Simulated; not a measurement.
# The substitutional impurity In_Al in AlN (P6_3mc) at charge −1

One charge state (−1) of a substitutional impurity in AlN (P6_3mc), run in a cell of 72 host atoms with 1 Al taken out and 1 In put in.

Main program and level: unnamed code; plane-wave PAW DFT, r2SCAN; relaxation and single points of a defect supercell at fixed charge in a uniform background.

### 1. The structure

The cell holds 72 atoms: 35 Al, 36 N and 1 In. Its edges and angles: a = 9.320 Å, b = 9.320 Å, c = 9.956 Å, α = 90.0°, β = 90.0°, γ = 120.0°. It derives from AlN (space group P6_3mc). Nearest the centre at fractional (0.444, 0.556, 0.500): In34 at 0.00 Å, N11 at 1.89 Å, N43 at 1.89 Å, N35 at 1.89 Å, N40 at 1.90 Å, Al9 at 3.07 Å, Al13 at 3.07 Å, Al41 at 3.07 Å. The cell carries charge −1.

Structure file:

```xyz
72
Lattice="9.3196 0.0000 0.0000 -4.6598 8.0710 0.0000 0.0000 0.0000 9.9565" Properties=species:S:1:pos:R:3 pbc="T T T"
Al    1.5533    0.8968    2.4852
Al    0.0000    1.7936    4.9743
N     1.5533    0.8968    4.3848
N     0.0000    1.7936    1.8957
Al    1.5533    0.8968    7.4634
Al    0.0000    1.7936    9.9525
N     1.5533    0.8968    9.3631
N     0.0000    1.7936    6.8739
Al    0.0000    3.5871    2.4852
Al   -1.5533    4.4839    4.9743
N     0.0000    3.5871    4.3848
N    -1.5533    4.4839    1.8957
Al    0.0000    3.5871    7.4634
Al   -1.5533    4.4839    9.9525
N     0.0000    3.5871    9.3631
N    -1.5533    4.4839    6.8739
Al   -1.5533    6.2774    2.4852
Al   -3.1065    7.1742    4.9743
N    -1.5533    6.2774    4.3848
N    -3.1065    7.1742    1.8957
Al   -1.5533    6.2774    7.4634
Al   -3.1065    7.1742    9.9525
N    -1.5533    6.2774    9.3631
N    -3.1065    7.1742    6.8739
Al    4.6598    0.8968    2.4852
Al    3.1065    1.7936    4.9743
N     4.6598    0.8968    4.3848
N     3.1065    1.7936    1.8957
Al    4.6598    0.8968    7.4634
Al    3.1065    1.7936    9.9525
N     4.6598    0.8968    9.3631
N     3.1065    1.7936    6.8739
Al    3.1065    3.5871    2.4852
In    1.5533    4.4839    4.9743
N     3.1065    3.5871    4.3848
N     1.5533    4.4839    1.8957
Al    3.1065    3.5871    7.4634
Al    1.5533    4.4839    9.9525
N     3.1065    3.5871    9.3631
N     1.5533    4.4839    6.8739
Al    1.5533    6.2774    2.4852
Al    0.0000    7.1742    4.9743
N     1.5533    6.2774    4.3848
N     0.0000    7.1742    1.8957
Al    1.5533    6.2774    7.4634
Al    0.0000    7.1742    9.9525
N     1.5533    6.2774    9.3631
N     0.0000    7.1742    6.8739
Al    7.7663    0.8968    2.4852
Al    6.2130    1.7936    4.9743
N     7.7663    0.8968    4.3848
N     6.2130    1.7936    1.8957
Al    7.7663    0.8968    7.4634
Al    6.2130    1.7936    9.9525
N     7.7663    0.8968    9.3631
N     6.2130    1.7936    6.8739
Al    6.2130    3.5871    2.4852
Al    4.6598    4.4839    4.9743
N     6.2130    3.5871    4.3848
N     4.6598    4.4839    1.8957
Al    6.2130    3.5871    7.4634
Al    4.6598    4.4839    9.9525
N     6.2130    3.5871    9.3631
N     4.6598    4.4839    6.8739
Al    4.6598    6.2774    2.4852
Al    3.1065    7.1742    4.9743
N     4.6598    6.2774    4.3848
N     3.1065    7.1742    1.8957
Al    4.6598    6.2774    7.4634
Al    3.1065    7.1742    9.9525
N     4.6598    6.2774    9.3631
N     3.1065    7.1742    6.8739
```

Known beforehand: the electronic dielectric constant, (4.49, 4.49, 4.72), and the static one, (8.15, 8.15, 9.65), computed on the host (DFPT, PBEsol, on the r2SCAN cell), and a cell off the functional's own equilibrium shifts the ionic part.

The cell's shortest repeat is 9.3 Å.

The total moment is held at 1 μB.

### 2. Relaxing the atoms, r2SCAN

Each atom starts 0.05 Å or so off its site in a random direction: a symmetric start keeps its symmetry, and would miss off-centre moves and Jahn–Teller distortions. Forces are taken at one point at (¼, ¼, ¼). The cell holds 1 electron more than the neutral one, with a uniform background that keeps it neutral on the whole. The electron count is odd, so at least one spin is unpaired; this run locks the moment at 1 μB.

Input file qm1_M1.relax/input.yaml:

```yaml
crystal:
  lattice:
    - [9.31956554, 9.0e-08, 0.0]
    - [-4.65978284, 8.07098046, 0.0]
    - [0.0, 0.0, 9.95647772]
  atoms:
    - { symbol: Al, position: [0.22222222, 0.11111111, 0.24960167] }
    - { symbol: Al, position: [0.11111111, 0.22222222, 0.49960167] }
    - { symbol: "N", position: [0.22222222, 0.11111111, 0.44039833] }
    - { symbol: "N", position: [0.11111111, 0.22222222, 0.19039833] }
    - { symbol: Al, position: [0.22222222, 0.11111111, 0.74960167] }
    - { symbol: Al, position: [0.11111111, 0.22222222, 0.99960167] }
    - { symbol: "N", position: [0.22222222, 0.11111111, 0.94039833] }
    - { symbol: "N", position: [0.11111111, 0.22222222, 0.69039833] }
    - { symbol: Al, position: [0.22222222, 0.44444444, 0.24960167] }
    - { symbol: Al, position: [0.11111111, 0.55555556, 0.49960167] }
    - { symbol: "N", position: [0.22222222, 0.44444444, 0.44039833] }
    - { symbol: "N", position: [0.11111111, 0.55555556, 0.19039833] }
    - { symbol: Al, position: [0.22222222, 0.44444444, 0.74960167] }
    - { symbol: Al, position: [0.11111111, 0.55555556, 0.99960167] }
    - { symbol: "N", position: [0.22222222, 0.44444444, 0.94039833] }
    - { symbol: "N", position: [0.11111111, 0.55555556, 0.69039833] }
    - { symbol: Al, position: [0.22222222, 0.77777778, 0.24960167] }
    - { symbol: Al, position: [0.11111111, 0.88888889, 0.49960167] }
    - { symbol: "N", position: [0.22222222, 0.77777778, 0.44039833] }
    - { symbol: "N", position: [0.11111111, 0.88888889, 0.19039833] }
    - { symbol: Al, position: [0.22222222, 0.77777778, 0.74960167] }
    - { symbol: Al, position: [0.11111111, 0.88888889, 0.99960167] }
    - { symbol: "N", position: [0.22222222, 0.77777778, 0.94039833] }
    - { symbol: "N", position: [0.11111111, 0.88888889, 0.69039833] }
    - { symbol: Al, position: [0.55555556, 0.11111111, 0.24960167] }
    - { symbol: Al, position: [0.44444444, 0.22222222, 0.49960167] }
    - { symbol: "N", position: [0.55555556, 0.11111111, 0.44039833] }
    - { symbol: "N", position: [0.44444444, 0.22222222, 0.19039833] }
    - { symbol: Al, position: [0.55555556, 0.11111111, 0.74960167] }
    - { symbol: Al, position: [0.44444444, 0.22222222, 0.99960167] }
    - { symbol: "N", position: [0.55555556, 0.11111111, 0.94039833] }
    - { symbol: "N", position: [0.44444444, 0.22222222, 0.69039833] }
    - { symbol: Al, position: [0.55555556, 0.44444444, 0.24960167] }
    - { symbol: In, position: [0.44444444, 0.55555556, 0.49960167] }
    - { symbol: "N", position: [0.55555556, 0.44444444, 0.44039833] }
    - { symbol: "N", position: [0.44444444, 0.55555556, 0.19039833] }
    - { symbol: Al, position: [0.55555556, 0.44444444, 0.74960167] }
    - { symbol: Al, position: [0.44444444, 0.55555556, 0.99960167] }
    - { symbol: "N", position: [0.55555556, 0.44444444, 0.94039833] }
    - { symbol: "N", position: [0.44444444, 0.55555556, 0.69039833] }
    - { symbol: Al, position: [0.55555556, 0.77777778, 0.24960167] }
    - { symbol: Al, position: [0.44444444, 0.88888889, 0.49960167] }
    - { symbol: "N", position: [0.55555556, 0.77777778, 0.44039833] }
    - { symbol: "N", position: [0.44444444, 0.88888889, 0.19039833] }
    - { symbol: Al, position: [0.55555556, 0.77777778, 0.74960167] }
    - { symbol: Al, position: [0.44444444, 0.88888889, 0.99960167] }
    - { symbol: "N", position: [0.55555556, 0.77777778, 0.94039833] }
    - { symbol: "N", position: [0.44444444, 0.88888889, 0.69039833] }
    - { symbol: Al, position: [0.88888889, 0.11111111, 0.24960167] }
    - { symbol: Al, position: [0.77777778, 0.22222222, 0.49960167] }
    - { symbol: "N", position: [0.88888889, 0.11111111, 0.44039833] }
    - { symbol: "N", position: [0.77777778, 0.22222222, 0.19039833] }
    - { symbol: Al, position: [0.88888889, 0.11111111, 0.74960167] }
    - { symbol: Al, position: [0.77777778, 0.22222222, 0.99960167] }
    - { symbol: "N", position: [0.88888889, 0.11111111, 0.94039833] }
    - { symbol: "N", position: [0.77777778, 0.22222222, 0.69039833] }
    - { symbol: Al, position: [0.88888889, 0.44444444, 0.24960167] }
    - { symbol: Al, position: [0.77777778, 0.55555556, 0.49960167] }
    - { symbol: "N", position: [0.88888889, 0.44444444, 0.44039833] }
    - { symbol: "N", position: [0.77777778, 0.55555556, 0.19039833] }
    - { symbol: Al, position: [0.88888889, 0.44444444, 0.74960167] }
    - { symbol: Al, position: [0.77777778, 0.55555556, 0.99960167] }
    - { symbol: "N", position: [0.88888889, 0.44444444, 0.94039833] }
    - { symbol: "N", position: [0.77777778, 0.55555556, 0.69039833] }
    - { symbol: Al, position: [0.88888889, 0.77777778, 0.24960167] }
    - { symbol: Al, position: [0.77777778, 0.88888889, 0.49960167] }
    - { symbol: "N", position: [0.88888889, 0.77777778, 0.44039833] }
    - { symbol: "N", position: [0.77777778, 0.88888889, 0.19039833] }
    - { symbol: Al, position: [0.88888889, 0.77777778, 0.74960167] }
    - { symbol: Al, position: [0.77777778, 0.88888889, 0.99960167] }
    - { symbol: "N", position: [0.88888889, 0.77777778, 0.94039833] }
    - { symbol: "N", position: [0.77777778, 0.88888889, 0.69039833] }
  host:
    repeats: [3, 3, 2]
    atoms:
      - { symbol: Al, position: [0.66666667, 0.33333333, 0.49920333] }
      - { symbol: Al, position: [0.33333333, 0.66666667, 0.99920333] }
      - { symbol: "N", position: [0.66666667, 0.33333333, 0.88079667] }
      - { symbol: "N", position: [0.33333333, 0.66666667, 0.38079667] }
total_charge: -1
basis:
  ecutwfc: 500
  xc_grid: 2
hamiltonian:
  xc: r2scan
  pseudopotentials: { kind: paw, paw: { folder: soft_1 } }
kpoints:
  mp_grid: { grid: [1, 1, 1], shift: [0.25, 0.25, 0.25] }
magnetization:
  spin_polarized: true
  initial_magnetization: 1
  spin_locking: { lock_magnetization: hard }
scf:
  occupations: { method: fixed }
  max_iter: 60
output:
  forces: true
  charged_corrections:
    epsilon: [4.49, 4.49, 4.72]
    static_epsilon: [8.15, 8.15, 9.65]
    defect_position: [0.444444, 0.555556, 0.499602]
relax:
  f_tol: 0.02
  max_steps: 80
  random_displacement: { amplitude: 0.05, seed: 5754 }
checkpoint:
  write: "../qm1_M1.relax.run"
  compress: false
  write_wavefunctions: true
  write_every: 100000
```

Launch:

```sh
> dft run input.yaml --threads 4 --pin off --max-ram 7536MiB --backend cpu --events-out ev --progress --plain --runs-dir out
```

Numbers of over 12 decimals in the logs are rounded to 6 here.

The program printed:

```text
[... repeated set-up lines and file paths are left out, and long positions are rounded to six places ...]
Warning: This run holds its total moment fixed (magnetization.spin_locking.lock_magnetization: hard) and mixes its density by anderson or broyden (scf.mixing.algorithm, typed or taken by auto). [...]
Engine: dft, aarch64-unknown-linux-gnu
Pseudopotentials: kind: paw
Pseudopotential: Al, paw, valence charge 3, recommended cutoff 500 eV (meta_gga), soft_1/Al.paw
Pseudopotential: N, paw, valence charge 5, recommended cutoff 500 eV (meta_gga), soft_1/N.paw
Pseudopotential: In, paw, valence charge 13, recommended cutoff 500 eV (meta_gga), soft_1/In.paw
Functional definition: r2SCAN
  parameter k0 = 0.174
  parameter k1 = 0.065
  parameter a1 = 4.9479
  exchange = r2scan_x(k0 = k0, k1 = k1, a1 = a1)
  correlation = r2scan_c
Crystal: 72 atoms, lattice volume = 748.907 Å³
Basis set: ecut = 500 eV, 18913 PW (Γ), exchange–correlation on 144×144×150 points (8 copies of the dense FFT grid, shifted against one another)
Bands: 222, of which v1, the nominal top of the filled ones, is band 150 counted from 1 (149 counted from 0)
Symmetry: 1 space group operations
k-points: 1
Non-local potential: Al, projectors of the file, l = 0: 2, l = 1: 2, l = 2: 1
Non-local potential: N, projectors of the file, l = 0: 2, l = 1: 2, l = 2: 1
Non-local potential: In, projectors of the file, l = 0: 2, l = 1: 2, l = 2: 2, l = 3: 1
PAW form: soft (Blöchl's): semilocal exchange-correlation on the pseudo side does not see the compensation charge
PAW frozen core: Al, regenerated for the run's functional (the file was generated under x = pbe(κ = 0.804, μ = 0.219515), c = pbe(β = 0.066725))
PAW frozen core: N, regenerated for the run's functional (the file was generated under x = pbe(κ = 0.804, μ = 0.219515), c = pbe(β = 0.066725))
PAW frozen core: In, regenerated for the run's functional (the file was generated under x = pbe(κ = 0.804, μ = 0.219515), c = pbe(β = 0.066725))
PAW one-centre angular grid: Al, 302 points (default); XC on 160 Gauss nodes
PAW one-centre angular grid: N, 302 points (default); XC on 160 Gauss nodes
PAW one-centre angular grid: In, 590 points (default); XC on 160 Gauss nodes
Initial density: superposition of atomic densities (chi_scale 0.1, normalization cell, long waves kept (reshape's long-wave potential 0.23 eV rms))
Starting moments: Σ|m| = 1 μB on 72 of 72 sites
Initial wavefunctions: pseudopotential atomic-orbital guess
Functional: x = r2scan, c = r2scan; τ floored in thin density (d = 2e-4 eV/Å³)
SCF iter   1: F=—  HF=-38512.049918 eV  |F-HF|=—  |Δ(HF+E_count)|=         —  Δρ=6.58e-2 (↑6.58e-2 ↓6.58e-2)  dr2=1.61e2  dr2_τ=4.82e0  dr2_m=1.23e-2  M=1.000 μB ∫|m|=1.002 μB  β_m=1.20  ethr=3.10e-3  ⟨swp⟩=4.0  Hψ=1518  notcnv=0  defer=134
preconditioner: auto → Resta (q_TF=auto, 2.341 Å⁻¹)  ε∞=3.3  [insulator: Δε(μ)=0.744 eV  Ē_g=15.513 eV  n_scr=162 (ndim 8)  ℏωp=23.5 eV  f_vac=0.000  ε∞_Penn≈3.3]
spin=Collinear: Resta preconditioning applied to the charge; magnetization (m = ρ↑ − ρ↓) channel mixes plain (no charge-response kernel on spin).
SCF iter   2: F=—  HF=-38480.636479 eV  |F-HF|=—  |Δ(HF+E_count)|=    3.14e1  Δρ=3.44e-2 (↑3.44e-2 ↓3.43e-2)  dr2=4.38e1  dr2_τ=3.57e-1  dr2_m=7.56e-4  M=1.000 μB ∫|m|=1.067 μB  β_m=1.20  ethr=3.10e-3  ⟨swp⟩=3.0  Hψ=784  notcnv=0  defer=137  κ⁻¹=1.0e0(r=1)
SCF iter   3: F=—  HF=-38476.439092 eV  |F-HF|=—  |Δ(HF+E_count)|=    4.20e0  Δρ=1.75e-2 (↑1.75e-2 ↓1.73e-2)  dr2=5.58e0  dr2_τ=5.89e-2  dr2_m=4.79e-3  M=1.000 μB ∫|m|=1.089 μB  β_m=1.20  ethr=3.10e-3  ⟨swp⟩=3.0  Hψ=647  notcnv=0  defer=133  κ⁻¹=6.2e-2(r=2)
SCF iter   4: F=—  HF=-38477.071371 eV  |F-HF|=—  |Δ(HF+E_count)|=   6.32e-1  Δρ=1.20e-2 (↑1.20e-2 ↓1.17e-2)  dr2=2.06e0  dr2_τ=3.09e-2  dr2_m=2.44e-3  M=1.000 μB ∫|m|=1.083 μB  β_m=1.20  ethr=1.87e-3  ⟨swp⟩=2.0  Hψ=466  notcnv=0  defer=139  κ⁻¹=6.2e-3(r=3)
SCF iter   5: F=—  HF=-38477.216753 eV  |F-HF|=—  |Δ(HF+E_count)|=   1.45e-1  Δρ=1.75e-3 (↑1.75e-3 ↓1.69e-3)  dr2=7.53e-2  dr2_τ=9.25e-4  dr2_m=4.87e-3  M=1.000 μB ∫|m|=1.264 μB  β_m=1.20  ethr=6.90e-4  ⟨swp⟩=3.5  Hψ=580  notcnv=0  defer=140  κ⁻¹=4.9e-4(r=4)
SCF iter   6: F=—  HF=-38477.252499 eV  |F-HF|=—  |Δ(HF+E_count)|=   3.57e-2  Δρ=1.08e-3 (↑1.08e-3 ↓9.56e-4)  dr2=3.29e-2  dr2_τ=3.09e-4  dr2_m=4.45e-4  M=1.000 μB ∫|m|=1.140 μB  β_m=1.20  ethr=2.52e-5  ⟨swp⟩=3.0  Hψ=616  notcnv=0  defer=141  κ⁻¹=2.1e-4(r=5)
SCF iter   7: F=—  HF=-38477.253716 eV  |F-HF|=—  |Δ(HF+E_count)|=   1.22e-3  Δρ=7.18e-4 (↑7.18e-4 ↓6.55e-4)  dr2=1.94e-2  dr2_τ=1.14e-4  dr2_m=8.63e-5  M=1.000 μB ∫|m|=1.118 μB  β_m=1.20  ethr=1.10e-5  ⟨swp⟩=3.0  Hψ=535  notcnv=0  defer=141  κ⁻¹=4.0e-5(r=6)
SCF iter   8: F=—  HF=-38477.253560 eV  |F-HF|=—  |Δ(HF+E_count)|=   1.56e-4  Δρ=3.79e-4 (↑3.51e-4 ↓3.79e-4)  dr2=4.84e-3  dr2_τ=3.10e-5  dr2_m=8.21e-5  M=1.000 μB ∫|m|=1.130 μB  β_m=1.20  ethr=6.49e-6  ⟨swp⟩=3.0  Hψ=535  notcnv=0  defer=141  κ⁻¹=1.8e-5(r=7)
SCF iter   9: F=—  HF=-38477.254034 eV  |F-HF|=—  |Δ(HF+E_count)|=   4.74e-4  Δρ=2.38e-4 (↑2.38e-4 ↓2.25e-4)  dr2=1.61e-3  dr2_τ=1.26e-5  dr2_m=5.37e-5  M=1.000 μB ∫|m|=1.125 μB  β_m=1.20  ethr=1.62e-6  ⟨swp⟩=2.5  Hψ=712  notcnv=0  defer=141  κ⁻¹=8.1e-6(r=8)
[...]
relax step  15: F+E_penalty+E_count = -38481.94905221 eV  Δ(F+E_penalty+E_count) = -9.732e-5 eV  max|allowed force component| = 5.909e-3 eV/Å  Δτ_max = 0.0012 Å  (7 SCF iters, accepted)
NSCF: frozen V_eff on 1 k-points
the band table was solved once a step of the walk had ended and its energy, with any forces and stress, was formed, with the checks that follow a solve (2371 applications of the Hamiltonian). They found nothing against the state; [...]
iter 1 solved again at ethr=1.59e-12 eV; its pass at ethr=3.10e-3 eV (dr2=4.75e-9 eV) is discarded
SCF iter   1: F=—  HF=-38481.949052 eV  |F-HF|=—  |Δ(HF+E_count)|=         —  Δρ=4.61e-7 (↑4.50e-7 ↓4.61e-7)  dr2=4.74e-9  dr2_τ=4.36e-11  dr2_m=6.64e-11  M=1.000 μB ∫|m|=1.146 μB  β_m=1.20  ethr=1.59e-12  ⟨swp⟩=2.5  Hψ=1534  notcnv=0
SCF iter   2: F=-38481.949052 eV  HF=-38481.949052 eV  |F-HF|=1.16e-9  |Δ(HF+E_count)|=   1.35e-9  Δρ=3.32e-7 (↑3.31e-7 ↓3.32e-7)  dr2=2.63e-9  dr2_τ=2.05e-11  dr2_m=3.29e-12  M=1.000 μB ∫|m|=1.146 μB  ethr=1.59e-12  ⟨swp⟩=2.0  Hψ=710  notcnv=0
SCF 16 converged in 2 iterations: F = -38481.949052 eV  dr2 = 2.63e-9
NSCF: frozen V_eff on 1 k-points
the band table was solved once a step of the walk had ended and its energy, with any forces and stress, was formed, with the checks that follow a solve (1595 applications of the Hamiltonian). They found nothing against the state; [...]
SCF converged after 2 iterations
Stability not checked: this state was not tested for a lower state beside it, because the mixer in use, unlike msr1, does not test its closes by its own steps (another_mixer; see scf.mixing.algorithm and scf.lower_state_search)
Magnetization: 1.0000 μB (150.0000 up, 149.0000 down)
Absolute magnetization: 1.1560 μB (∫|ρ↑−ρ↓|, with the PAW one-centre terms)
Spin contamination: 0.0049 ħ² per cell (⟨S²⟩ above its minimum at these occupations)
Per-site moments (μB) at R_I (Å): [(5.869180783297041e-5, 0.774439), (0.000173603, 0.751028), (0.00117087, 0.777118), [... 69 left out ...]
Free energy (F): -38481.949052 eV
Harris-Foulkes:  -38481.949052 eV  (|F-HF|=1.16e-9)
Internal energy: -38481.949052 eV  (E = F + TS)
E sigma→0 (E₀):  -38481.949052 eV
Fermi energy:    11.515594 (↑ 11.515594, ↓ 7.180888) eV
--- Per-component energies (eV) ---
  E_band       = 431.616414
  E_kinetic    = 5905.017887
  E_local      = -8895.930557  (includes V_loc(G=0)·N_el)
  E_nonlocal   = 1895.898265
  E_hartree    = 3398.204148
  E_xc         = -3577.332065
  E_vxc        = -4326.905601  (∫ρ·V_xc dr)
  E_paw        = -25544.619133  (= ΣΔE_a)
  E_vpaw       = -1175.315716  (= ΣTr[D̂ρ^β])
  E_aug_tail   = 0.000256  (compensation charges beyond the density's cutoff)
  E_vtau       = 232.443620  (kinetic-family band-sum trace: ∫τ·v_τ [+ j·A + Jᵃ·Aᵃ] dr)
  E_ewald      = -11660.985286
  E_core_change = -2.202567  (= ΣΔE_core)
  E_smearing   = -0.000000  (= −TS)
  E_closure    = -0.000000  (closes the sum)
  E_deformation_potential = -17.464263  (in the stress; not in F)
  Σ components = -38481.949052   (vs F -38481.949052, Δ=0.00e0)
--- Forces (eV/Å), atoms counted from 1 ---
  atom   1  Al     0.00020279     0.00155846     0.00148552
  atom   2  Al     0.00162009     0.00266310    -0.00074865
  [... 6 atoms left out ...]
  atom   9  Al     0.00062494    -0.00146771     0.00416313
  [... 1 atom left out ...]
  atom  11  N     -0.00093812    -0.00124277    -0.00234664
  [... 1 atom left out ...]
  atom  13  Al     0.00084140     0.00015485    -0.00029607
  [... 20 atoms left out ...]
  atom  34  In    -0.00143466    -0.00257231    -0.00586442
  atom  35  N      0.00182044     0.00102862    -0.00218664
  [... 1 atom left out ...]
  atom  37  Al    -0.00133491     0.00135996    -0.00018589
  [... 2 atoms left out ...]
  atom  40  N      0.00062008    -0.00103915     0.00577470
  atom  41  Al     0.00081786    -0.00033335    -0.00177361
  [... 1 atom left out ...]
  atom  43  N      0.00238903    -0.00055189    -0.00257710
  [... 1 atom left out ...]
  atom  45  Al    -0.00032681     0.00028372     0.00212003
  [... 27 atoms left out ...]
  max |Σ_I F_I| component: 9.90e-3 eV/Å
--- Charged-cell corrections in eV (Makov–Payne, q = -1.000 e, ε = [8.150, 8.150, 9.650]) ---
  F (periodic)     = -38481.949052  (uncorrected; the corrections below are reported, never added to it)
  E_corr1          = +0.262777  (monopole, q²α_M/2ε̄L, of the cell on which ε is isotropic)
  F Makov-Payne    = -38481.686275  (F + E_corr1; no measured alignment; for a localised charge, not one spread in a band: unchecked)
  no potential alignment in this run, which stands beside a crystal: run the host's input off dft write-host-input, and read the two finished runs by dft place-levels (neither reads a slab, a wire or a sheet, whose cell leaves a vacuum)
--- Band table (eV) ---
  k-point 0 ↑: bands = ["-8.6032", "-8.2884", "-8.2696", "-8.1356", [... 214 left out ...] "18.1618", "18.2004", "18.2394", "18.5662"]
  k-point 0 ↓: bands = ["-8.5901", "-8.2813", "-8.2465", "-8.1194", [... 214 left out ...] "18.1824", "18.2305", "18.2861", "18.6138"]
--- Relaxed structure (15 steps of the walk, 14 accepted, 0 SCFs on fresh bases) ---
  F+E_penalty+E_count = -38481.94905221 eV   max|allowed force component| = 5.909e-3 eV/Å
  atoms:
    - { symbol: Al, position: [0.221765, 0.110258, 0.249266] }
    - { symbol: Al, position: [0.107320, 0.218591, 0.497907] }
    [... 6 atoms left out ...]
    - { symbol: Al, position: [0.217450, 0.440763, 0.240112] }
    [... 1 atom left out ...]
    - { symbol: N, position: [0.189236, 0.422922, 0.422777] }
    [... 1 atom left out ...]
    - { symbol: Al, position: [0.220522, 0.443581, 0.754890] }
    [... 20 atoms left out ...]
    - { symbol: In, position: [0.434448, 0.565466, 0.505025] }
    - { symbol: N, position: [0.560850, 0.438848, 0.435900] }
    [... 1 atom left out ...]
    - { symbol: Al, position: [0.558533, 0.441036, 0.757238] }
    [... 2 atoms left out ...]
    - { symbol: N, position: [0.447165, 0.552167, 0.726685] }
    - { symbol: Al, position: [0.558986, 0.782298, 0.240064] }
    [... 1 atom left out ...]
    - { symbol: N, position: [0.576952, 0.810682, 0.422647] }
    [... 1 atom left out ...]
    - { symbol: Al, position: [0.555979, 0.778984, 0.754768] }
    [... 27 atoms left out ...]
```

Elapsed: 6.4 min, on 4 threads of Arm Neoverse V2, shared host; peak memory 2.7 GiB; 25 min of CPU time.

[end of part 1 of 2]

[Logs are printed without paths, hosts, clocks, repeated set-up lines and the standing remarks that a program may print on its own settings, such as how far it seeks lower states.]

[Hosts, paths, dates, database ids (printed as entryN), source tags and the programs' standing remarks are cut or masked in the printed files.]

[A defect's name tells the site on which it was built; relaxed atoms can leave that site.]

[For some hosts the program warned that the k-mesh of the response run may be too coarse for force constants and the static dielectric constant; such warnings are not shown here.]
